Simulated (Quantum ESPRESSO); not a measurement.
Consider YAu (Pm-3m).

```cif
data_structure
_symmetry_space_group_name_H-M 'P 1'
_symmetry_Int_Tables_number 1
_cell_length_a 3.5590
_cell_length_b 3.5590
_cell_length_c 3.5590
_cell_angle_alpha 90.000
_cell_angle_beta 90.000
_cell_angle_gamma 90.000
_cell_volume 45.08
loop_
_atom_site_label
_atom_site_type_symbol
_atom_site_fract_x
_atom_site_fract_y
_atom_site_fract_z
_atom_site_occupancy
Au1 Au 0.00000 0.00000 0.00000 1
Y2 Y 0.50000 0.50000 0.50000 1
```

Absorber: atom 2, with 8 Au at 3.08 Å and 6 Y at 3.56 Å (cube and octahedron, as in bcc, site symmetry m-3m). Method: Quantum ESPRESSO XSpectra, LDA, excited-electron core hole (neutral cell), 8-atom cell with 6.2 Å between holes, 5×5×5 k points, dipole transitions, Lorentzian half width 0.75 eV up to 4 eV, rising linearly to 1.75 eV at 25 eV (not a setting of the program: the run's 0.4 eV curve was folded afterwards with a further Lorentzian), without spin-orbit coupling.

Predict the near-edge structure at the Y L₃ edge.

Main maxima up to 30 eV above the zero (height): 3.2 eV (1.06), 11.8 eV (1.16), 19.2 eV (1.20) and 27.0 eV (1.20). At an L edge the dipole rule selects empty d (and weakly s) states on the absorber, and this run shows no strong white line at the onset. 

The Y L₃ spectrum (energy from the energy zero of the input (xe0, at the border of filled and empty states); intensity scaled to a mean of 1 over the first 20 eV; folded afterwards to Lorentzian half width 0.75 eV up to 4 eV, rising linearly to 1.75 eV at 25 eV; the points at xe0, where the cut of filled states can leave a spike, are interpolated):

```csv
E (eV),intensity
-2.0,0.15
-1.0,0.27
0.0,0.68
1.0,0.89
2.0,0.94
3.0,1.06
4.0,0.94
5.0,0.79
6.0,0.77
7.0,0.78
8.0,0.83
9.0,0.90
10.0,1.00
11.0,1.11
12.0,1.15
13.0,1.08
14.0,1.03
15.0,1.10
16.0,1.14
17.0,1.15
18.0,1.18
19.0,1.20
20.0,1.19
21.0,1.16
22.0,1.15
23.0,1.12
24.0,1.09
25.0,1.10
26.0,1.17
27.0,1.20
28.0,1.19
29.0,1.19
30.0,1.20
31.0,1.19
32.0,1.15
```

Only the L₃ part is meant: spin–orbit coupling of the core level isn't computed and the L₂ copy isn't added. The holes are only 6.2 Å apart, so the shape is probably not converged with cell size; no larger cell was run here. Lifetime broadening is put in by hand, and intensities beyond about 20 eV depend on it and on the partial waves. The structure is a published determination, not relaxed.

Run times and hardware (LDA, YAu, cutoff 41 Ry), all on 4 MPI ranks of Intel Xeon Platinum 8488C (Sapphire Rapids), shared host:

| program | run | atoms | k-mesh | core hole | wall time |
| --- | --- | --- | --- | --- | --- |
| Quantum ESPRESSO's pw.x | SCF | 2 | 8×8×8 | – | 6.9 s |
| Quantum ESPRESSO's pw.x | SCF | 8 | 5×5×5 | XCH | 36 s |
| Quantum ESPRESSO's xspectra.x | absorption spectrum | 8 | 5×5×5 | XCH | 3.7 min |

Each time is that of one step. Some steps read the files of earlier runs, which need not all be listed here.

[Banner, clock and machine lines of the logs are left out without a mark of their own.]

[Logs are printed without paths, hosts, clocks, repeated set-up lines and the standing remarks that a program may print on its own settings, such as how far it seeks lower states.]

[Hosts, paths, dates, database ids (printed as entryN), source tags and the programs' standing remarks are cut or masked in the printed files.]

[Lists of maxima count a maximum above −3 eV only where it reaches 4 % of the highest in the window and stands out from its surroundings by 2 % of it (1.5 % where it reaches 55 %); shoulders and weaker maxima are passed over, and of the rest the first, up to two pre-edge ones and the few strongest are named.]

[This study's Quantum ESPRESSO runs used version 7.5.]
